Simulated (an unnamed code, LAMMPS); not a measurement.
## Which site? S in place of O in amorphous SiO1.8 (101 atoms)

At which site of amorphous SiO1.8 (101 atoms) does S in place of O cost least, and what about the site decides it?

Main program and level: unnamed code; Kohn-Sham DFT, PBE, PAW (set soft_2), plane waves.

## (1) The structure

The cell holds 101 atoms: 36 Si and 65 O. Cell: a = 11.593 Å, b = 11.593 Å, c = 11.593 Å, α = 90.0°, β = 90.0°, γ = 90.0°. 101 atoms (36 Si, 65 O) placed at random at 2.19 g/cm³, melted at 5000 K for 10 ps at fixed volume with the Tersoff Si-O potential (Munetoh et al., Comput. Mater. Sci. 39, 334 (2007)). Quenched from 5000 K to 300 K at 20 K/ps and fixed volume, annealed at 1900 K for 50 ps, held 5 ps, then minimised at fixed cell.

Limits known from the start: The quench rate of 20 K/ps is many orders above laboratory rates, so the cell is likely richer in defects and strain than a real sample. The network of bonds at the start is that of the classical potential that made the cell, and needn't be the one that DFT or experiment would give. Only the Γ point is sampled, in a cell whose shortest periodic width is 12 Å.

## (2) Single point at the start

A single point comes first, to see the forces before anything moves.

Contents of input.yaml:

```yaml
crystal:
  lattice:
    - [11.5928, 0.0, 0.0]
    - [0.0, 11.5928, 0.0]
    - [0.0, 0.0, 11.5928]
  atoms:
    - { symbol: Si, position: [0.9481, 0.22546, 0.44427] }
    - { symbol: Si, position: [0.58813, 0.30476, 0.13126] }
    - { symbol: Si, position: [0.44659, 0.65622, 0.10294] }
    - { symbol: Si, position: [0.21702, 0.76543, 0.21107] }
    - { symbol: Si, position: [0.33739, 0.21989, 0.07371] }
    - { symbol: Si, position: [0.18027, 0.34842, 0.23494] }
    - { symbol: Si, position: [0.49413, 0.23812, 0.88752] }
    - { symbol: Si, position: [0.98622, 0.33541, 0.82434] }
    - { symbol: Si, position: [0.48883, 0.83481, 0.60662] }
    - { symbol: Si, position: [0.8015, 0.9315, 0.07973] }
    - { symbol: Si, position: [0.05518, 0.55095, 0.1504] }
    - { symbol: Si, position: [0.55302, 0.79354, 0.87075] }
    - { symbol: Si, position: [0.76381, 0.1275, 0.26478] }
    - { symbol: Si, position: [0.81329, 0.19147, 0.67505] }
    - { symbol: Si, position: [0.26069, 0.89284, 0.45241] }
    - { symbol: Si, position: [0.13474, 0.68328, 0.57127] }
    - { symbol: Si, position: [0.21071, 0.15848, 0.42668] }
    - { symbol: Si, position: [0.67483, 0.7403, 0.23302] }
    - { symbol: Si, position: [0.06811, 0.90448, 0.03691] }
    - { symbol: Si, position: [0.90897, 0.57274, 0.69302] }
    - { symbol: Si, position: [0.14256, 0.11918, 0.90342] }
    - { symbol: Si, position: [0.80221, 0.78611, 0.77263] }
    - { symbol: Si, position: [0.3722, 0.04438, 0.28329] }
    - { symbol: Si, position: [0.40515, 0.60746, 0.53211] }
    - { symbol: Si, position: [0.60305, 0.95052, 0.39006] }
    - { symbol: Si, position: [0.06366, 0.88079, 0.7728] }
    - { symbol: Si, position: [0.75022, 0.59009, 0.36031] }
    - { symbol: Si, position: [0.27337, 0.4616, 0.02417] }
    - { symbol: Si, position: [0.68062, 0.04535, 0.85982] }
    - { symbol: Si, position: [0.38581, 0.35639, 0.53191] }
    - { symbol: Si, position: [0.60852, 0.36903, 0.68388] }
    - { symbol: Si, position: [0.00981, 0.48868, 0.38882] }
    - { symbol: Si, position: [0.5016, 0.48453, 0.32168] }
    - { symbol: Si, position: [0.83761, 0.41721, 0.04814] }
    - { symbol: Si, position: [0.66005, 0.63158, 0.61471] }
    - { symbol: Si, position: [0.26724, 0.34836, 0.77885] }
    - { symbol: O, position: [0.49261, 0.84146, 0.75044] }
    - { symbol: O, position: [0.12403, 0.33464, 0.77074] }
    - { symbol: O, position: [0.08441, 0.4587, 0.26119] }
    - { symbol: O, position: [0.10812, 0.67161, 0.20749] }
    - { symbol: O, position: [0.35909, 0.87255, 0.55623] }
    - { symbol: O, position: [0.15309, 0.8705, 0.14294] }
    - { symbol: O, position: [0.2746, 0.0289, 0.39041] }
    - { symbol: O, position: [0.51019, 0.37301, 0.23191] }
    - { symbol: O, position: [0.97823, 0.3655, 0.45487] }
    - { symbol: O, position: [0.06413, 0.2374, 0.90003] }
    - { symbol: O, position: [0.60934, 0.82616, 0.32362] }
    - { symbol: O, position: [0.92001, 0.51718, 0.11095] }
    - { symbol: O, position: [0.51997, 0.69073, 0.58306] }
    - { symbol: O, position: [0.27149, 0.63144, 0.58109] }
    - { symbol: O, position: [0.48562, 0.71296, 0.97004] }
    - { symbol: O, position: [0.33432, 0.11226, 0.16628] }
    - { symbol: O, position: [0.28026, 0.44095, 0.88474] }
    - { symbol: O, position: [0.91976, 0.86764, 0.76386] }
    - { symbol: O, position: [0.17913, 0.22832, 0.30676] }
    - { symbol: O, position: [0.50516, 0.02582, 0.32076] }
    - { symbol: O, position: [0.78944, 0.66315, 0.69362] }
    - { symbol: O, position: [0.69806, 0.38685, 0.07805] }
    - { symbol: O, position: [0.08966, 0.84807, 0.90898] }
    - { symbol: O, position: [0.87264, 0.19893, 0.325] }
    - { symbol: O, position: [0.64152, 0.4991, 0.34692] }
    - { symbol: O, position: [0.26908, 0.16422, 0.95767] }
    - { symbol: O, position: [0.56984, 0.3318, 0.81451] }
    - { symbol: O, position: [0.58362, 0.67967, 0.14354] }
    - { symbol: O, position: [0.92444, 0.23194, 0.74975] }
    - { symbol: O, position: [0.15096, 0.52653, 0.04996] }
    - { symbol: O, position: [0.45873, 0.59362, 0.23773] }
    - { symbol: O, position: [0.91783, 0.45361, 0.7708] }
    - { symbol: O, position: [0.31122, 0.39044, 0.64955] }
    - { symbol: O, position: [0.65296, 0.20152, 0.20914] }
    - { symbol: O, position: [0.11713, 0.01738, 0.79869] }
    - { symbol: O, position: [0.47858, 0.25726, 0.03458] }
    - { symbol: O, position: [0.73216, 0.63716, 0.49212] }
    - { symbol: O, position: [0.69371, 0.80577, 0.86111] }
    - { symbol: O, position: [0.07374, 0.1606, 0.46575] }
    - { symbol: O, position: [0.86571, 0.17076, 0.54594] }
    - { symbol: O, position: [0.36263, 0.25172, 0.82864] }
    - { symbol: O, position: [0.90906, 0.34454, 0.94887] }
    [... 17 atom lines left out ...]
    - { symbol: O, position: [0.31775, 0.24181, 0.47754] }
    - { symbol: O, position: [0.75395, 0.08324, 0.74517] }
    - { symbol: O, position: [0.26692, 0.80524, 0.33846] }
    - { symbol: O, position: [0.09188, 0.03902, 0.00725] }
    - { symbol: O, position: [0.88376, 0.54196, 0.3403] }
    - { symbol: O, position: [0.51149, 0.32537, 0.59054] }
kpoints:
  mp_grid: { grid: [1, 1, 1] }
hamiltonian:
  xc: pbe
scf:
  occupations: { method: fermi_dirac, width: 0.025 }
output:
  forces: true
```

The run is started by

```
> dft run input.yaml --threads 4 --pin off --max-ram 8192MiB --backend cpu --events-out ev --progress --plain --runs-dir out
```

Numbers of over 12 decimals in the logs are rounded to 6 here.

Log:

```text
[...]
Pseudopotentials: kind: paw
Pseudopotential: Si, paw, valence charge 4, recommended cutoff 420 eV (normal), Si.paw
Pseudopotential: O, paw, valence charge 6, recommended cutoff 420 eV (normal), O.paw
[... 5 lines on functional and potentials left out ...]
Crystal: 101 atoms, lattice volume = 1557.991 Å³
Basis set: ecut = 420 eV, 30551 PW (Γ), exchange–correlation on 160×160×160 points (8 copies of the dense FFT grid, shifted against one another)
Bands: 368, of which v1, the nominal top of the filled ones, is band 267 counted from 1 (266 counted from 0)
Symmetry: 1 space group operations
Space group: P1 (ITA 1), of the structure as read, at distance tolerance 1.2e-4 Å
k-points: 1
[... 5 lines on functional and potentials left out ...]
Initial density: superposition of atomic densities (neutral atoms: chi_scale 0, normalization atom), corrected by the library's trained network
Initial wavefunctions: pseudopotential atomic-orbital guess
[...]
SCF iter   1: F=—  HF=-59823.445297 eV  |F-HF|=—  |Δ(HF+E_count)|=         —  Δρ=9.73e-3  dr2=4.09e0  ethr=1.77e-3  ⟨swp⟩=6.0  Hψ=1772  notcnv=0  defer=53
preconditioner: auto → Resta (q_TF=auto, 2.282 Å⁻¹)  ε∞=3.1  [insulator: Δε(μ)=0.383 eV  Ē_g=14.820 eV  σ=0.025 eV  W_gap=1.00  n_scr=304 (ndim 8)  ℏωp=21.7 eV  f_vac=0.217  D(μ)=0.08/eV (n_scr^D=0)  ε∞_Penn≈3.1]
SCF iter   2: F=—  HF=-59822.993595 eV  |F-HF|=—  |Δ(HF+E_count)|=   4.52e-1  Δρ=7.08e-3  dr2=2.13e0  ethr=7.66e-4  ⟨swp⟩=2.0  Hψ=435  notcnv=0  defer=91
preconditioner: auto → LDOS  [insulator: Δε(μ)=0.100 eV  Ē_g=14.587 eV  σ=0.025 eV  W_gap=0.76  n_scr=304 (ndim 8)  ℏωp=21.5 eV  f_vac=0.217  D(μ)=17.09/eV (n_scr^D=80)  ε∞_Penn≈3.2  β→1.0]
SCF iter   3: F=—  HF=-59822.836132 eV  |F-HF|=—  |Δ(HF+E_count)|=   1.57e-1  Δρ=2.30e-3  dr2=2.28e-1  ethr=3.99e-4  ⟨swp⟩=2.0  Hψ=295  notcnv=0  defer=32
automatic band count: iteration 3 solves 309 bands in place of 368: the levels show a gap, and the empty bands left out lie too high to hold charge; the band table lists the bands solved (type scf.n_extra_bands for more)
SCF iter   4: F=—  HF=-59822.835820 eV  |F-HF|=—  |Δ(HF+E_count)|=   3.12e-4  Δρ=2.10e-3  dr2=1.47e-1  ethr=4.27e-5  ⟨swp⟩=3.0  Hψ=496  notcnv=0  defer=32
SCF iter   5: F=—  HF=-59822.818756 eV  |F-HF|=—  |Δ(HF+E_count)|=   1.71e-2  Δρ=7.58e-4  dr2=1.99e-2  ethr=2.74e-5  ⟨swp⟩=4.0  Hψ=392  notcnv=0  defer=29
[...]
SCF iter  13: F=—  HF=-59822.818790 eV  |F-HF|=—  |Δ(HF+E_count)|=   5.28e-9  Δρ=2.46e-6  dr2=1.38e-7  ethr=1.47e-10  ⟨swp⟩=3.0  Hψ=494  notcnv=0  defer=29
SCF iter  14: F=-59822.818790 eV  HF=-59822.818790 eV  |F-HF|=1.30e-8  |Δ(HF+E_count)|=   9.88e-9  Δρ=1.23e-6  dr2=3.15e-8  ethr=1.87e-11  ⟨swp⟩=4.0  Hψ=1023  notcnv=0
SCF 1 converged in 14 iterations: F = -59822.818790 eV  dr2 = 3.15e-8
[...]
SCF converged after 14 iterations
Free energy (F): -59822.818790 eV
Harris-Foulkes:  -59822.818790 eV  (|F-HF|=1.30e-8)
Internal energy: -59822.805001 eV  (E = F + TS)
E sigma→0 (E₀):  -59822.811896 eV
Entropy (-TS):   -0.013789 eV (-0.137 meV/atom)
Fermi energy:    5.238088 eV
--- Per-component energies (eV) ---
[...]
Σ components = -59822.818790   (vs F -59822.818790, Δ=0.00e0)
--- Forces (eV/Å), atoms counted from 1 ---
  atom   1  Si    -0.45020094    -0.67917198     0.76100624
  atom   2  Si     2.91691804     1.37664684     3.00322849
  atom   3  Si     0.45498183     0.12576494     1.17916375
  atom   4  Si     1.12018838     0.51045518    -0.84626640
[...]
atom 101  O      0.32997544    -0.32186277    -0.49059222
  max |Σ_I F_I| component: 3.61e-5 eV/Å
```

It took 16 s on 4 threads of Arm Neoverse V2, shared host; peak memory 1.8 GiB.

The r.m.s. force at the start is 1.6 eV/Å.

## (3) Relaxation

With the cell held, the atoms are moved downhill towards a nearby minimum.

Contents of input.yaml:

```yaml
crystal:
  lattice:
    - [11.5928, 0.0, 0.0]
    - [0.0, 11.5928, 0.0]
    - [0.0, 0.0, 11.5928]
  atoms:
    [... the 101 atom lines of step 2 ...]
kpoints:
  mp_grid: { grid: [1, 1, 1] }
hamiltonian:
  xc: pbe
scf:
  occupations: { method: fermi_dirac, width: 0.025 }
output:
  forces: true
relax:
  f_tol: 0.05
  max_steps: 120
```

Log:

```text
[...]
Crystal: 101 atoms, lattice volume = 1557.991 Å³
Basis set: ecut = 420 eV, 30551 PW (Γ), exchange–correlation on 160×160×160 points (8 copies of the dense FFT grid, shifted against one another)
Bands: 368, of which v1, the nominal top of the filled ones, is band 267 counted from 1 (266 counted from 0)
Symmetry: 1 space group operations
[...]
k-points: 1
[...]
SCF iter   1: F=—  HF=-59823.445297 eV  |F-HF|=—  |Δ(HF+E_count)|=         —  Δρ=9.73e-3  dr2=4.09e0  ethr=1.77e-3  ⟨swp⟩=6.0  Hψ=1772  notcnv=0  defer=53
[...]
SCF iter   8: F=—  HF=-59822.818802 eV  |F-HF|=—  |Δ(HF+E_count)|=   2.12e-5  Δρ=8.18e-5  dr2=2.26e-4  ethr=1.96e-7  ⟨swp⟩=2.0  Hψ=288  notcnv=0  defer=88
SCF iter   9: F=-59822.818769 eV  HF=-59822.818792 eV  |F-HF|=2.23e-5  |Δ(HF+E_count)|=   1.01e-5  Δρ=3.62e-5  dr2=3.82e-5  ethr=1.17e-8  ⟨swp⟩=3.0  Hψ=1259  notcnv=0
SCF 1 converged in 9 iterations: F = -59822.818769 eV  dr2 = 3.82e-5
[...]
relax step   1: F+E_penalty+E_count = -59822.81876938 eV  Δ(F+E_penalty+E_count) = +0.000e0 eV  max|allowed force component| = 6.356e0 eV/Å  Δτ_max = 0.0000 Å  (9 SCF iters, dr2 threshold 6.25e-5 eV, accepted)
[...]
relax step   2: F+E_penalty+E_count = -59833.65120363 eV  Δ(F+E_penalty+E_count) = -1.083e1 eV  max|allowed force component| = 3.556e0 eV/Å  Δτ_max = 0.1969 Å  (10 SCF iters, dr2 threshold 1.00e-4 eV, accepted)
[...]
relax step   3: F+E_penalty+E_count = -59839.91000278 eV  Δ(F+E_penalty+E_count) = -6.259e0 eV  max|allowed force component| = 2.909e0 eV/Å  Δτ_max = 0.1950 Å  (11 SCF iters, dr2 threshold 1.00e-4 eV, accepted)
relax step   4: F+E_penalty+E_count = -59844.58338982 eV  Δ(F+E_penalty+E_count) = -4.673e0 eV  max|allowed force component| = 2.028e0 eV/Å  Δτ_max = 0.1973 Å  (13 SCF iters, dr2 threshold 1.00e-4 eV, accepted)
relax step   5: F+E_penalty+E_count = -59847.58194626 eV  Δ(F+E_penalty+E_count) = -2.999e0 eV  max|allowed force component| = 1.600e0 eV/Å  Δτ_max = 0.2000 Å  (11 SCF iters, dr2 threshold 1.00e-4 eV, accepted)
relax step   6: F+E_penalty+E_count = -59849.25722005 eV  Δ(F+E_penalty+E_count) = -1.675e0 eV  max|allowed force component| = 1.099e0 eV/Å  Δτ_max = 0.1948 Å  (12 SCF iters, dr2 threshold 1.00e-4 eV, accepted)
relax step   7: F+E_penalty+E_count = -59850.53788658 eV  Δ(F+E_penalty+E_count) = -1.281e0 eV  max|allowed force component| = 9.767e-1 eV/Å  Δτ_max = 0.2000 Å  (15 SCF iters, dr2 threshold 1.00e-4 eV, accepted)
relax step   8: F+E_penalty+E_count = -59851.42791312 eV  Δ(F+E_penalty+E_count) = -8.900e-1 eV  max|allowed force component| = 7.987e-1 eV/Å  Δτ_max = 0.1970 Å  (11 SCF iters, dr2 threshold 1.00e-4 eV, accepted)
relax step   9: F+E_penalty+E_count = -59852.13401143 eV  Δ(F+E_penalty+E_count) = -7.061e-1 eV  max|allowed force component| = 6.259e-1 eV/Å  Δτ_max = 0.1944 Å  (12 SCF iters, dr2 threshold 1.00e-4 eV, accepted)
relax step  10: F+E_penalty+E_count = -59852.59344747 eV  Δ(F+E_penalty+E_count) = -4.594e-1 eV  max|allowed force component| = 6.280e-1 eV/Å  Δτ_max = 0.2000 Å  (10 SCF iters, dr2 threshold 1.00e-4 eV, accepted)
relax step  11: F+E_penalty+E_count = -59853.01058985 eV  Δ(F+E_penalty+E_count) = -4.171e-1 eV  max|allowed force component| = 5.164e-1 eV/Å  Δτ_max = 0.1925 Å  (9 SCF iters, dr2 threshold 1.00e-4 eV, accepted)
relax step  12: F+E_penalty+E_count = -59853.26862161 eV  Δ(F+E_penalty+E_count) = -2.580e-1 eV  max|allowed force component| = 7.605e-1 eV/Å  Δτ_max = 0.1950 Å  (9 SCF iters, dr2 threshold 1.00e-4 eV, accepted)
relax step  13: F+E_penalty+E_count = -59853.56173157 eV  Δ(F+E_penalty+E_count) = -2.931e-1 eV  max|allowed force component| = 6.592e-1 eV/Å  Δτ_max = 0.1715 Å  (7 SCF iters, dr2 threshold 1.00e-4 eV, accepted)
relax step  14: F+E_penalty+E_count = -59853.84086129 eV  Δ(F+E_penalty+E_count) = -2.791e-1 eV  max|allowed force component| = 4.683e-1 eV/Å  Δτ_max = 0.1938 Å  (7 SCF iters, dr2 threshold 1.00e-4 eV, accepted)
relax step  15: F+E_penalty+E_count = -59854.10284654 eV  Δ(F+E_penalty+E_count) = -2.620e-1 eV  max|allowed force component| = 7.324e-1 eV/Å  Δτ_max = 0.1950 Å  (8 SCF iters, dr2 threshold 1.00e-4 eV, accepted)
relax step  16: F+E_penalty+E_count = -59854.41029605 eV  Δ(F+E_penalty+E_count) = -3.074e-1 eV  max|allowed force component| = 5.973e-1 eV/Å  Δτ_max = 0.1928 Å  (7 SCF iters, dr2 threshold 1.00e-4 eV, accepted)
relax step  17: F+E_penalty+E_count = -59854.72267842 eV  Δ(F+E_penalty+E_count) = -3.124e-1 eV  max|allowed force component| = 1.039e0 eV/Å  Δτ_max = 0.1927 Å  (7 SCF iters, dr2 threshold 1.00e-4 eV, accepted)
relax step  18: F+E_penalty+E_count = -59854.99786397 eV  Δ(F+E_penalty+E_count) = -2.752e-1 eV  max|allowed force component| = 1.222e0 eV/Å  Δτ_max = 0.1943 Å  (7 SCF iters, dr2 threshold 1.00e-4 eV, accepted)
relax step  19: F+E_penalty+E_count = -59855.18110611 eV  Δ(F+E_penalty+E_count) = -1.832e-1 eV  max|allowed force component| = 7.622e-1 eV/Å  Δτ_max = 0.1097 Å  (6 SCF iters, dr2 threshold 1.00e-4 eV, accepted)
relax step  20: F+E_penalty+E_count = -59855.40712792 eV  Δ(F+E_penalty+E_count) = -2.260e-1 eV  max|allowed force component| = 5.248e-1 eV/Å  Δτ_max = 0.2000 Å  (7 SCF iters, dr2 threshold 1.00e-4 eV, accepted)
relax step  21: F+E_penalty+E_count = -59855.60156935 eV  Δ(F+E_penalty+E_count) = -1.944e-1 eV  max|allowed force component| = 8.351e-1 eV/Å  Δτ_max = 0.1655 Å  (7 SCF iters, dr2 threshold 1.00e-4 eV, accepted)
relax step  22: F+E_penalty+E_count = -59855.91196621 eV  Δ(F+E_penalty+E_count) = -3.104e-1 eV  max|allowed force component| = 6.188e-1 eV/Å  Δτ_max = 0.1937 Å  (7 SCF iters, dr2 threshold 1.00e-4 eV, accepted)
relax step  23: F+E_penalty+E_count = -59856.09474427 eV  Δ(F+E_penalty+E_count) = -1.828e-1 eV  max|allowed force component| = 1.323e0 eV/Å  Δτ_max = 0.1937 Å  (7 SCF iters, dr2 threshold 1.00e-4 eV, accepted)
relax step  24: F+E_penalty+E_count = -59856.14568002 eV  Δ(F+E_penalty+E_count) = -5.094e-2 eV  max|allowed force component| = 9.611e-1 eV/Å  Δτ_max = 0.1724 Å  (7 SCF iters, dr2 threshold 1.00e-4 eV, accepted)
[...]
relax step  41: F+E_penalty+E_count = -59858.53344583 eV  Δ(F+E_penalty+E_count) = -3.875e-1 eV  max|allowed force component| = 1.238e0 eV/Å  Δτ_max = 0.1954 Å  (6 SCF iters, dr2 threshold 1.00e-4 eV, accepted)
relax step  42: F+E_penalty+E_count = -59858.85839347 eV  Δ(F+E_penalty+E_count) = -3.249e-1 eV  max|allowed force component| = 8.035e-1 eV/Å  Δτ_max = 0.1911 Å  (6 SCF iters, dr2 threshold 1.00e-4 eV, accepted)
relax step  43: F+E_penalty+E_count = -59859.07793289 eV  Δ(F+E_penalty+E_count) = -2.195e-1 eV  max|allowed force component| = 4.556e-1 eV/Å  Δτ_max = 0.1613 Å  (6 SCF iters, dr2 threshold 1.00e-4 eV, accepted)
relax step  44: F+E_penalty+E_count = -59859.21394444 eV  Δ(F+E_penalty+E_count) = -1.360e-1 eV  max|allowed force component| = 2.880e-1 eV/Å  Δτ_max = 0.2000 Å  (6 SCF iters, dr2 threshold 6.68e-5 eV, accepted)
relax step  45: F+E_penalty+E_count = -59859.25082295 eV  Δ(F+E_penalty+E_count) = -3.688e-2 eV  max|allowed force component| = 3.141e-1 eV/Å  Δτ_max = 0.0675 Å  (5 SCF iters, dr2 threshold 2.67e-5 eV, accepted)
relax step  46: F+E_penalty+E_count = -59859.23767244 eV  Δ(F+E_penalty+E_count) = +1.315e-2 eV  max|allowed force component| = 7.222e-1 eV/Å  Δτ_max = 0.2000 Å  (7 SCF iters, dr2 threshold 3.94e-5 eV, rejected (line search))
relax step  47: F+E_penalty+E_count = -59859.31631334 eV  Δ(F+E_penalty+E_count) = -6.549e-2 eV  max|allowed force component| = 1.393e-1 eV/Å  Δτ_max = 0.0976 Å  (9 SCF iters, accepted)
relax step  48: F+E_penalty+E_count = -59859.34362916 eV  Δ(F+E_penalty+E_count) = -2.732e-2 eV  max|allowed force component| = 2.180e-1 eV/Å  Δτ_max = 0.1000 Å  (7 SCF iters, dr2 threshold 3.82e-6 eV, accepted)
relax step  49: F+E_penalty+E_count = -59859.35359935 eV  Δ(F+E_penalty+E_count) = -9.970e-3 eV  max|allowed force component| = 1.079e-1 eV/Å  Δτ_max = 0.0862 Å  (6 SCF iters, dr2 threshold 9.34e-6 eV, accepted)
relax step  50: F+E_penalty+E_count = -59859.36102402 eV  Δ(F+E_penalty+E_count) = -7.425e-3 eV  max|allowed force component| = 6.059e-2 eV/Å  Δτ_max = 0.0200 Å  (5 SCF iters, dr2 threshold 2.85e-6 eV, accepted)
relax step  51: F+E_penalty+E_count = -59859.31217138 eV  Δ(F+E_penalty+E_count) = +4.885e-2 eV  max|allowed force component| = 3.429e-1 eV/Å  Δτ_max = 0.2000 Å  (9 SCF iters, rejected (line search))
[...]
relax step  52: F+E_penalty+E_count = -59859.36918543 eV  Δ(F+E_penalty+E_count) = -8.161e-3 eV  max|allowed force component| = 4.377e-2 eV/Å  Δτ_max = 0.0572 Å  (9 SCF iters, accepted)
SCF converged after 9 iterations
Free energy (F): -59859.369185 eV
[...]
Internal energy: -59859.369185 eV  (E = F + TS)
E sigma→0 (E₀):  -59859.369185 eV
Fermi energy:    4.202815 eV
[...]
Σ components = -59859.369185   (vs F -59859.369185, Δ=0.00e0)
--- Forces (eV/Å), atoms counted from 1 ---
  atom   1  Si     0.00788833    -0.00308077     0.00281604
  atom   2  Si    -0.00025188    -0.00087199     0.00702006
  atom   3  Si     0.00692261    -0.00205064    -0.01569282
  atom   4  Si    -0.00190497     0.00354670    -0.00275551
[...]
atom 101  O      0.00224756     0.00411147     0.00492817
  max |Σ_I F_I| component: 1.44e-5 eV/Å
--- Relaxed structure (52 steps of the walk, 50 accepted, 0 SCFs on fresh bases) ---
  F+E_penalty+E_count = -59859.36918543 eV   max|allowed force component| = 4.377e-2 eV/Å
  atoms:
    - { symbol: Si, position: [0.963384, 0.229704, 0.461216] }
    - { symbol: Si, position: [0.706506, 0.368976, 0.169322] }
    - { symbol: Si, position: [0.421848, 0.619157, 0.148238] }
    - { symbol: Si, position: [0.210136, 0.770687, 0.206632] }
[...]
- { symbol: O, position: [0.527582, 0.320640, 0.595593] }
```

Run time: 9.5 min. Hardware: 4 threads; peak memory 1.8 GiB.

The relaxation converged after 52 steps, 36.6 eV below its start, with a largest force component of 0.044 eV/Å.

[end of part 1 of 3]

[Logs are printed without paths, hosts, clocks, repeated set-up lines and the standing remarks that a program may print on its own settings, such as how far it seeks lower states.]

[Hosts, paths, dates, database ids (printed as entryN), source tags and the programs' standing remarks are cut or masked in the printed files.]
